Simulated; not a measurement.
# Rb_Zn in ZnO (P6_3mc), charge +1

Aim: the structure, spin and electronic states of Rb_Zn in ZnO (P6_3mc) with charge +1. The model is a cell of 72 host atoms with 1 Zn taken out and 1 Rb put in.

Program: an electronic-structure code. Level of theory: plane-wave PAW DFT, r2SCAN; relaxation and single points of a defect supercell at fixed charge in a uniform background. Results are calculated unless marked as measured.

**1. The starting structure**

The cell holds 72 atoms: 35 Zn, 36 O and 1 Rb. Its edges and angles: a = 9.705 Å, b = 9.705 Å, c = 10.424 Å, α = 90.0°, β = 90.0°, γ = 120.0°. It derives from ZnO (space group P6_3mc). Nearest the centre at fractional (0.444, 0.556, 0.500): Rb38 at 0.00 Å, O11 at 1.97 Å, O43 at 1.97 Å, O35 at 1.97 Å, O40 at 1.98 Å, Zn41 at 3.21 Å, Zn9 at 3.21 Å, Zn13 at 3.21 Å. The cell carries charge +1.

The host's dielectric constants go in as inputs: (5.30, 5.30, 5.34) for the electrons alone, (10.07, 10.07, 10.93) with the ions, from a response run on this crystal (DFPT, PBEsol) at that run's own cell.

The cell's shortest repeat is 9.7 Å.

The run is spin-polarised, with the moment locked to 2 μB.

**2. Relaxing the atoms, r2SCAN**

Each atom starts 0.05 Å or so off its site in a random direction: a symmetric start keeps its symmetry, and would miss off-centre moves and Jahn–Teller distortions. Forces are taken at one point at (¼, ¼, ¼). The cell holds 1 electron fewer than the neutral one, with a uniform background that keeps it neutral on the whole. The moment is locked at 2 μB to get this spin state; other moments, where tried, are runs of their own.

qp1_M2.relax/input.yaml reads:

```yaml
crystal:
  lattice:
    - [9.70468648, 0.0, 0.0]
    - [-4.85234324, 8.40450503, 0.0]
    - [0.0, 0.0, 10.424417]
  atoms:
    - { symbol: Zn, position: [0.22222222, 0.11111111, 0.25020876] }
    - { symbol: Zn, position: [0.11111111, 0.22222222, 0.00020876] }
    - { symbol: O, position: [0.22222222, 0.11111111, 0.43994624] }
    - { symbol: O, position: [0.11111111, 0.22222222, 0.18994624] }
    - { symbol: Zn, position: [0.22222222, 0.11111111, 0.75020876] }
    - { symbol: Zn, position: [0.11111111, 0.22222222, 0.50020876] }
    - { symbol: O, position: [0.22222222, 0.11111111, 0.93994624] }
    - { symbol: O, position: [0.11111111, 0.22222222, 0.68994624] }
    - { symbol: Zn, position: [0.22222222, 0.44444444, 0.25020876] }
    - { symbol: Zn, position: [0.11111111, 0.55555556, 0.00020876] }
    - { symbol: O, position: [0.22222222, 0.44444444, 0.43994624] }
    - { symbol: O, position: [0.11111111, 0.55555556, 0.18994624] }
    - { symbol: Zn, position: [0.22222222, 0.44444444, 0.75020876] }
    - { symbol: Zn, position: [0.11111111, 0.55555556, 0.50020876] }
    - { symbol: O, position: [0.22222222, 0.44444444, 0.93994624] }
    - { symbol: O, position: [0.11111111, 0.55555556, 0.68994624] }
    - { symbol: Zn, position: [0.22222222, 0.77777778, 0.25020876] }
    - { symbol: Zn, position: [0.11111111, 0.88888889, 0.00020876] }
    - { symbol: O, position: [0.22222222, 0.77777778, 0.43994624] }
    - { symbol: O, position: [0.11111111, 0.88888889, 0.18994624] }
    - { symbol: Zn, position: [0.22222222, 0.77777778, 0.75020876] }
    - { symbol: Zn, position: [0.11111111, 0.88888889, 0.50020876] }
    - { symbol: O, position: [0.22222222, 0.77777778, 0.93994624] }
    - { symbol: O, position: [0.11111111, 0.88888889, 0.68994624] }
    - { symbol: Zn, position: [0.55555556, 0.11111111, 0.25020876] }
    - { symbol: Zn, position: [0.44444444, 0.22222222, 0.00020876] }
    - { symbol: O, position: [0.55555556, 0.11111111, 0.43994624] }
    - { symbol: O, position: [0.44444444, 0.22222222, 0.18994624] }
    - { symbol: Zn, position: [0.55555556, 0.11111111, 0.75020876] }
    - { symbol: Zn, position: [0.44444444, 0.22222222, 0.50020876] }
    - { symbol: O, position: [0.55555556, 0.11111111, 0.93994624] }
    - { symbol: O, position: [0.44444444, 0.22222222, 0.68994624] }
    - { symbol: Zn, position: [0.55555556, 0.44444444, 0.25020876] }
    - { symbol: Zn, position: [0.44444444, 0.55555556, 0.00020876] }
    - { symbol: O, position: [0.55555556, 0.44444444, 0.43994624] }
    - { symbol: O, position: [0.44444444, 0.55555556, 0.18994624] }
    - { symbol: Zn, position: [0.55555556, 0.44444444, 0.75020876] }
    - { symbol: Rb, position: [0.44444444, 0.55555556, 0.50020876] }
    - { symbol: O, position: [0.55555556, 0.44444444, 0.93994624] }
    - { symbol: O, position: [0.44444444, 0.55555556, 0.68994624] }
    - { symbol: Zn, position: [0.55555556, 0.77777778, 0.25020876] }
    - { symbol: Zn, position: [0.44444444, 0.88888889, 0.00020876] }
    - { symbol: O, position: [0.55555556, 0.77777778, 0.43994624] }
    - { symbol: O, position: [0.44444444, 0.88888889, 0.18994624] }
    - { symbol: Zn, position: [0.55555556, 0.77777778, 0.75020876] }
    - { symbol: Zn, position: [0.44444444, 0.88888889, 0.50020876] }
    - { symbol: O, position: [0.55555556, 0.77777778, 0.93994624] }
    - { symbol: O, position: [0.44444444, 0.88888889, 0.68994624] }
    - { symbol: Zn, position: [0.88888889, 0.11111111, 0.25020876] }
    - { symbol: Zn, position: [0.77777778, 0.22222222, 0.00020876] }
    - { symbol: O, position: [0.88888889, 0.11111111, 0.43994624] }
    - { symbol: O, position: [0.77777778, 0.22222222, 0.18994624] }
    - { symbol: Zn, position: [0.88888889, 0.11111111, 0.75020876] }
    - { symbol: Zn, position: [0.77777778, 0.22222222, 0.50020876] }
    - { symbol: O, position: [0.88888889, 0.11111111, 0.93994624] }
    - { symbol: O, position: [0.77777778, 0.22222222, 0.68994624] }
    - { symbol: Zn, position: [0.88888889, 0.44444444, 0.25020876] }
    - { symbol: Zn, position: [0.77777778, 0.55555556, 0.00020876] }
    - { symbol: O, position: [0.88888889, 0.44444444, 0.43994624] }
    - { symbol: O, position: [0.77777778, 0.55555556, 0.18994624] }
    - { symbol: Zn, position: [0.88888889, 0.44444444, 0.75020876] }
    - { symbol: Zn, position: [0.77777778, 0.55555556, 0.50020876] }
    - { symbol: O, position: [0.88888889, 0.44444444, 0.93994624] }
    - { symbol: O, position: [0.77777778, 0.55555556, 0.68994624] }
    - { symbol: Zn, position: [0.88888889, 0.77777778, 0.25020876] }
    - { symbol: Zn, position: [0.77777778, 0.88888889, 0.00020876] }
    - { symbol: O, position: [0.88888889, 0.77777778, 0.43994624] }
    - { symbol: O, position: [0.77777778, 0.88888889, 0.18994624] }
    - { symbol: Zn, position: [0.88888889, 0.77777778, 0.75020876] }
    - { symbol: Zn, position: [0.77777778, 0.88888889, 0.50020876] }
    - { symbol: O, position: [0.88888889, 0.77777778, 0.93994624] }
    - { symbol: O, position: [0.77777778, 0.88888889, 0.68994624] }
  host:
    repeats: [3, 3, 2]
    atoms:
      - { symbol: Zn, position: [0.66666667, 0.33333333, 0.50041752] }
      - { symbol: Zn, position: [0.33333333, 0.66666667, 0.00041752] }
      - { symbol: O, position: [0.66666667, 0.33333333, 0.87989248] }
      - { symbol: O, position: [0.33333333, 0.66666667, 0.37989248] }
total_charge: 1
basis:
  ecutwfc: 500
  xc_grid: 2
hamiltonian:
  xc: r2scan
  pseudopotentials: { kind: paw, paw: { folder: soft_1 } }
kpoints:
  mp_grid: { grid: [1, 1, 1], shift: [0.25, 0.25, 0.25] }
magnetization:
  spin_polarized: true
  initial_magnetization: 2
  spin_locking: { lock_magnetization: hard }
scf:
  occupations: { method: fixed }
  max_iter: 100
output:
  forces: true
  charged_corrections:
    epsilon: [5.3, 5.3, 5.34]
    static_epsilon: [10.07, 10.07, 10.93]
    defect_position: [0.444444, 0.555556, 0.500209]
relax:
  f_tol: 0.02
  max_steps: 80
  random_displacement: { amplitude: 0.05, seed: 2768 }
checkpoint:
  write: "../qp1_M2.relax.run"
  compress: false
  write_wavefunctions: true
  write_every: 100000
```

The run is started by

```bash
$ dft run input.yaml --threads 4 --pin off --max-ram 15073MiB --backend cpu --events-out ev --progress --plain --runs-dir out
```

Numbers of over 12 decimals in the logs are rounded to 6 here.

The log of the run:

```text
[... repeated set-up lines and file paths are left out, and long positions are rounded to six places ...]
Warning: This run holds its total moment fixed (magnetization.spin_locking.lock_magnetization: hard) and mixes its density by anderson or broyden (scf.mixing.algorithm, typed or taken by auto). [...]
Engine: dft, aarch64-unknown-linux-gnu
Pseudopotentials: kind: paw
Pseudopotential: Zn, paw, valence charge 12, recommended cutoff 500 eV (meta_gga), soft_1/Zn.paw
Pseudopotential: O, paw, valence charge 6, recommended cutoff 500 eV (meta_gga), soft_1/O.paw
Pseudopotential: Rb, paw, valence charge 9, recommended cutoff 500 eV (meta_gga), soft_1/Rb.paw
Functional definition: r2SCAN
  parameter k0 = 0.174
  parameter k1 = 0.065
  parameter a1 = 4.9479
  exchange = r2scan_x(k0 = k0, k1 = k1, a1 = a1)
  correlation = r2scan_c
Crystal: 72 atoms, lattice volume = 850.248 Å³
Basis set: ecut = 500 eV, 21561 PW (Γ), exchange–correlation on 144×144×160 points (8 copies of the dense FFT grid, shifted against one another)
Bands: 395, of which v1, the nominal top of the filled ones, is band 322 counted from 1 (321 counted from 0)
Symmetry: 1 space group operations
k-points: 1
Non-local potential: Zn, projectors of the file, l = 0: 2, l = 1: 2, l = 2: 3, l = 3: 1
Non-local potential: O, projectors of the file, l = 0: 2, l = 1: 2, l = 2: 1
Non-local potential: Rb, projectors of the file, l = 0: 3, l = 1: 2, l = 2: 2
PAW form: soft (Blöchl's): semilocal exchange-correlation on the pseudo side does not see the compensation charge
PAW frozen core: Zn, regenerated for the run's functional (the file was generated under x = pbe(κ = 0.804, μ = 0.219515), c = pbe(β = 0.066725))
PAW frozen core: O, regenerated for the run's functional (the file was generated under x = pbe(κ = 0.804, μ = 0.219515), c = pbe(β = 0.066725))
PAW frozen core: Rb, regenerated for the run's functional (the file was generated under x = pbe(κ = 0.804, μ = 0.219515), c = pbe(β = 0.066725))
PAW one-centre angular grid: Zn, 590 points (default); XC on 160 Gauss nodes
PAW one-centre angular grid: O, 302 points (default); XC on 160 Gauss nodes
PAW one-centre angular grid: Rb, 302 points (default); XC on 160 Gauss nodes
Initial density: superposition of atomic densities (chi_scale 0.1, normalization cell, long waves kept (reshape's long-wave potential 0.09 eV rms))
Starting moments: Σ|m| = 2 μB on 72 of 72 sites
Initial wavefunctions: pseudopotential atomic-orbital guess
Functional: x = r2scan, c = r2scan; τ floored in thin density (d = 2e-4 eV/Å³)
SCF iter   1: F=—  HF=-140188.444424 eV  |F-HF|=—  |Δ(HF+E_count)|=         —  Δρ=6.66e-2 (↑6.32e-2 ↓6.66e-2)  dr2=8.86e1  dr2_τ=5.22e-1  dr2_m=9.22e-2  M=2.000 μB ∫|m|=2.085 μB  β_m=1.20  ethr=3.10e-3  ⟨swp⟩=4.0  Hψ=2882  notcnv=0  defer=138
preconditioner: auto → Resta (q_TF=auto, 2.605 Å⁻¹)  ε∞=5.7  [insulator: Δε(μ)=0.091 eV  Ē_g=14.859 eV  n_scr=242 (ndim 8)  ℏωp=32.3 eV  f_vac=0.000  ε∞_Penn≈5.7]
spin=Collinear: Resta preconditioning applied to the charge; magnetization (m = ρ↑ − ρ↓) channel mixes plain (no charge-response kernel on spin).
SCF iter   2: F=—  HF=-140169.740376 eV  |F-HF|=—  |Δ(HF+E_count)|=    1.87e1  Δρ=3.57e-2 (↑3.48e-2 ↓3.57e-2)  dr2=2.54e1  dr2_τ=1.72e-1  dr2_m=4.77e-1  M=2.000 μB ∫|m|=2.425 μB  β_m=1.20  ethr=3.10e-3  ⟨swp⟩=2.0  Hψ=1433  notcnv=0  defer=139  κ⁻¹=1.0e0(r=1)
SCF iter   3: F=—  HF=-140166.761854 eV  |F-HF|=—  |Δ(HF+E_count)|=    2.98e0  Δρ=1.45e-2 (↑1.45e-2 ↓1.41e-2)  dr2=5.62e0  dr2_τ=4.04e-2  dr2_m=8.78e-2  M=2.000 μB ∫|m|=2.405 μB  β_m=1.20  ethr=3.10e-3  ⟨swp⟩=2.0  Hψ=1510  notcnv=0  defer=140  κ⁻¹=1.4e-1(r=2)
SCF iter   4: F=—  HF=-140166.283931 eV  |F-HF|=—  |Δ(HF+E_count)|=   4.78e-1  Δρ=6.76e-3 (↑6.59e-3 ↓6.76e-3)  dr2=1.33e0  dr2_τ=1.75e-2  dr2_m=2.66e-2  M=2.000 μB ∫|m|=2.299 μB  β_m=1.20  ethr=8.72e-4  ⟨swp⟩=2.0  Hψ=1269  notcnv=0  defer=141  κ⁻¹=3.1e-2(r=3)
SCF iter   5: F=—  HF=-140166.448943 eV  |F-HF|=—  |Δ(HF+E_count)|=   1.65e-1  Δρ=4.54e-3 (↑4.43e-3 ↓4.54e-3)  dr2=4.89e-1  dr2_τ=4.51e-3  dr2_m=3.71e-3  M=2.000 μB ∫|m|=2.295 μB  β_m=1.20  ethr=2.06e-4  ⟨swp⟩=2.0  Hψ=1509  notcnv=0  defer=141  κ⁻¹=4.3e-3(r=4)
SCF iter   6: F=—  HF=-140166.747775 eV  |F-HF|=—  |Δ(HF+E_count)|=   2.99e-1  Δρ=3.28e-3 (↑2.70e-3 ↓3.28e-3)  dr2=1.52e-1  dr2_τ=2.65e-3  dr2_m=1.07e-2  M=2.000 μB ∫|m|=2.293 μB  β_m=1.20  ethr=7.59e-5  ⟨swp⟩=2.5  Hψ=1309  notcnv=0  defer=141  κ⁻¹=1.8e-3(r=5)
SCF iter   7: F=—  HF=-140166.805035 eV  |F-HF|=—  |Δ(HF+E_count)|=   5.73e-2  Δρ=2.29e-3 (↑1.97e-3 ↓2.29e-3)  dr2=8.64e-2  dr2_τ=9.19e-4  dr2_m=2.40e-3  M=2.000 μB ∫|m|=2.289 μB  β_m=1.20  ethr=2.35e-5  ⟨swp⟩=2.0  Hψ=1304  notcnv=0  defer=142  κ⁻¹=4.6e-4(r=6)
SCF iter   8: F=—  HF=-140166.809802 eV  |F-HF|=—  |Δ(HF+E_count)|=   4.77e-3  Δρ=9.40e-4 (↑7.68e-4 ↓9.40e-4)  dr2=1.31e-2  dr2_τ=2.74e-4  dr2_m=1.16e-3  M=2.000 μB ∫|m|=2.286 μB  β_m=1.20  ethr=1.34e-5  ⟨swp⟩=2.0  Hψ=1306  notcnv=0  defer=142  κ⁻¹=1.5e-4(r=7)
SCF iter   9: F=—  HF=-140166.803629 eV  |F-HF|=—  |Δ(HF+E_count)|=   6.17e-3  Δρ=4.92e-4 (↑3.79e-4 ↓4.92e-4)  dr2=3.44e-3  dr2_τ=5.80e-5  dr2_m=2.40e-4  M=2.000 μB ∫|m|=2.287 μB  β_m=1.20  ethr=2.04e-6  ⟨swp⟩=2.0  Hψ=1306  notcnv=0  defer=142  κ⁻¹=5.1e-5(r=8)
[...]
relax step   9: F+E_penalty+E_count = -140173.62203228 eV  Δ(F+E_penalty+E_count) = -2.646e-3 eV  max|allowed force component| = 6.254e-3 eV/Å  Δτ_max = 0.0098 Å  (13 SCF iters, accepted)
NSCF: frozen V_eff on 1 k-points
the band table was solved once a step of the walk had ended and its energy, with any forces and stress, was formed, with the checks that follow a solve (3066 applications of the Hamiltonian). They found nothing against the state; [...]
iter 1 solved again at ethr=3.09e-12 eV; its pass at ethr=3.10e-3 eV (dr2=1.99e-8 eV) is discarded
SCF iter   1: F=—  HF=-140173.622032 eV  |F-HF|=—  |Δ(HF+E_count)|=         —  Δρ=1.02e-6 (↑8.40e-7 ↓1.02e-6)  dr2=1.97e-8  dr2_τ=1.67e-10  dr2_m=3.63e-10  M=2.000 μB ∫|m|=2.403 μB  β_m=1.20  ethr=3.09e-12  ⟨swp⟩=3.0  Hψ=2905  notcnv=0
SCF iter   2: F=-140173.622032 eV  HF=-140173.622032 eV  |F-HF|=4.77e-9  |Δ(HF+E_count)|=   7.10e-9  Δρ=6.75e-7 (↑6.75e-7 ↓6.62e-7)  dr2=1.16e-8  dr2_τ=8.14e-11  dr2_m=1.34e-11  M=2.000 μB ∫|m|=2.403 μB  ethr=3.06e-12  ⟨swp⟩=2.0  Hψ=1442  notcnv=0
SCF 10 converged in 2 iterations: F = -140173.622032 eV  dr2 = 1.16e-8
NSCF: frozen V_eff on 1 k-points
the band table was solved once a step of the walk had ended and its energy, with any forces and stress, was formed, with the checks that follow a solve (2235 applications of the Hamiltonian). They found nothing against the state; [...]
SCF converged after 2 iterations
Stability not checked: this state was not tested for a lower state beside it, because the mixer in use, unlike msr1, does not test its closes by its own steps (another_mixer; see scf.mixing.algorithm and scf.lower_state_search)
Magnetization: 2.0000 μB (323.0000 up, 321.0000 down)
Absolute magnetization: 2.4129 μB (∫|ρ↑−ρ↓|, with the PAW one-centre terms)
Spin contamination: 0.0061 ħ² per cell (⟨S²⟩ above its minimum at these occupations)
Per-site moments (μB) at R_I (Å): [(0.00613073, 0.805804), (0.0058578, 0.804296), (0.021933, 0.809475), [... 69 left out ...]
Free energy (F): -140173.622032 eV
Harris-Foulkes:  -140173.622032 eV  (|F-HF|=4.77e-9)
Internal energy: -140173.622032 eV  (E = F + TS)
E sigma→0 (E₀):  -140173.622032 eV
Fermi energy:    6.819831 (↑ 6.797599, ↓ 6.819831) eV
--- Per-component energies (eV) ---
  E_band       = 838.987836
  E_kinetic    = 11374.469333
  E_local      = -79277.404103  (includes V_loc(G=0)·N_el)
  E_nonlocal   = 31147.566313
  E_hartree    = 29939.050108
  E_xc         = -5091.456885
  E_vxc        = -5574.207524  (∫ρ·V_xc dr)
  E_paw        = -75708.836068  (= ΣΔE_a)
  E_vpaw       = -17037.512625  (= ΣTr[D̂ρ^β])
  E_aug_tail   = 0.011495  (compensation charges beyond the density's cutoff)
  E_vtau       = 327.965812  (kinetic-family band-sum trace: ∫τ·v_τ [+ j·A + Jᵃ·Aᵃ] dr)
  E_ewald      = -52549.333826
  E_core_change = -7.688399  (= ΣΔE_core)
  E_smearing   = -0.000000  (= −TS)
  E_closure    = 0.000000  (closes the sum)
  E_deformation_potential = 14.420444  (in the stress; not in F)
  Σ components = -140173.622032   (vs F -140173.622032, Δ=0.00e0)
--- Forces (eV/Å), atoms counted from 1 ---
  atom   1  Zn     0.00004431    -0.00053141     0.00112509
  atom   2  Zn    -0.00027115     0.00443561    -0.00076369
  [... 6 atoms left out ...]
  atom   9  Zn    -0.00013551     0.00157370    -0.00317157
  [... 1 atom left out ...]
  atom  11  O      0.00042374     0.00106705    -0.00010309
  [... 1 atom left out ...]
  atom  13  Zn    -0.00545652    -0.00469737     0.00508132
  [... 19 atoms left out ...]
  atom  33  Zn    -0.00095519     0.00040572     0.00191946
  [... 1 atom left out ...]
  atom  35  O     -0.00434954     0.00244975     0.00090273
  [... 2 atoms left out ...]
  atom  38  Rb     0.00133358    -0.00121330    -0.00612491
  [... 1 atom left out ...]
  atom  40  O      0.00607745     0.00042220    -0.00410052
  atom  41  Zn    -0.00147140     0.00042301    -0.00201225
  [... 1 atom left out ...]
  atom  43  O     -0.00080448    -0.00031995     0.00187839
  [... 1 atom left out ...]
  atom  45  Zn     0.00117092     0.00493241     0.00325882
  [... 27 atoms left out ...]
  max |Σ_I F_I| component: 8.65e-3 eV/Å
--- Charged-cell corrections in eV (Makov–Payne, q = +1.000 e, ε = [10.070, 10.070, 10.930]) ---
  F (periodic)     = -140173.622032  (uncorrected; the corrections below are reported, never added to it)
  E_corr1          = +0.209311  (monopole, q²α_M/2ε̄L, of the cell on which ε is isotropic)
  F Makov-Payne    = -140173.412721  (F + E_corr1; no measured alignment; for a localised charge, not one spread in a band: unchecked)
  no potential alignment in this run, which stands beside a crystal: run the host's input off dft write-host-input, and read the two finished runs by dft place-levels (neither reads a slab, a wire or a sheet, whose cell leaves a vacuum)
--- Band table (eV) ---
  k-point 0 ↑: bands = ["-18.5338", "-12.1732", "-11.9961", "-11.9577", [... 387 left out ...] "17.7818", "17.8949", "17.9183", "18.0142"]
  k-point 0 ↓: bands = ["-18.5080", "-12.0257", "-11.9089", "-11.8667", [... 387 left out ...] "17.7954", "17.9015", "17.9314", "18.0299"]
--- Relaxed structure (9 steps of the walk, 9 accepted, 0 SCFs on fresh bases) ---
  F+E_penalty+E_count = -140173.62203228 eV   max|allowed force component| = 6.254e-3 eV/Å
  atoms:
    - { symbol: Zn, position: [0.221868, 0.109925, 0.250518] }
    - { symbol: Zn, position: [0.107434, 0.215336, -4.571757018315324e-5] }
    [... 6 atoms left out ...]
    - { symbol: Zn, position: [0.217741, 0.441414, 0.237781] }
    [... 1 atom left out ...]
    - { symbol: O, position: [0.165859, 0.415255, 0.418677] }
    [... 1 atom left out ...]
    - { symbol: Zn, position: [0.213719, 0.439630, 0.763683] }
    [... 19 atoms left out ...]
    - { symbol: Zn, position: [0.556780, 0.442434, 0.239172] }
    [... 1 atom left out ...]
    - { symbol: O, position: [0.576464, 0.421817, 0.421401] }
    [... 2 atoms left out ...]
    - { symbol: Rb, position: [0.439829, 0.558746, 0.515330] }
    [... 1 atom left out ...]
    - { symbol: O, position: [0.444513, 0.555780, 0.759205] }
    - { symbol: Zn, position: [0.557425, 0.781022, 0.237245] }
    [... 1 atom left out ...]
    - { symbol: O, position: [0.583545, 0.831716, 0.418891] }
    [... 1 atom left out ...]
    - { symbol: Zn, position: [0.560537, 0.786198, 0.763771] }
    [... 27 atoms left out ...]
```

Run time: 15 min. Hardware: 4 threads of Arm Neoverse V1, shared host; peak memory 5 GiB.

The steps of the relaxation:

```tsv
step	energy less that of the first step (eV)	largest force component (eV/Å)
1	0.0000	6.8237
2	-4.1276	3.9249
3	-6.0954	1.5253
4	-6.7291	0.3550
5	-6.7571	0.4954
6	-6.7962	0.3913
7	-6.8052	0.1110
8	-6.8108	0.0588
9	-6.8135	0.0063
```

The atoms that moved most (Å, from the sites as typed, ahead of the random displacement, the mean shift of all atoms taken out):

```tsv
atom	dx	dy	dz	length
O40	0.003	0.003	0.726	0.726
O11	-0.402	-0.244	-0.218	0.518
O43	0.013	0.454	-0.215	0.503
O35	0.316	-0.189	-0.189	0.414
Rb38	-0.057	0.028	0.162	0.174
Zn45	0.011	0.072	0.146	0.163
Zn37	0.065	-0.035	0.144	0.161
O39	0.069	-0.040	0.139	0.160
```

The largest force component ends at 0.0063 eV/Å, within the tolerance of 0.02 eV/Å. The energy fell by 6.81 eV, counted from the randomly displaced start.

Neighbours of Rb38 at the end:

```tsv
atom	distance (Å)
O35	2.499
O43	2.506
O11	2.514
O40	2.543
Zn13	3.212
Zn45	3.220
Zn14	3.235
Zn46	3.238
Zn37	3.273
Zn6	3.276
Zn70	3.283
```

(Continued in part 2 of 2.)

[Logs are printed without paths, hosts, clocks, repeated set-up lines and the standing remarks that a program may print on its own settings, such as how far it seeks lower states.]

[Hosts, paths, dates, database ids (printed as entryN), source tags and the programs' standing remarks are cut or masked in the printed files.]

[A defect's name tells the site on which it was built; relaxed atoms can leave that site.]

[For some hosts the program warned that the k-mesh of the response run may be too coarse for force constants and the static dielectric constant; such warnings are not shown here.]
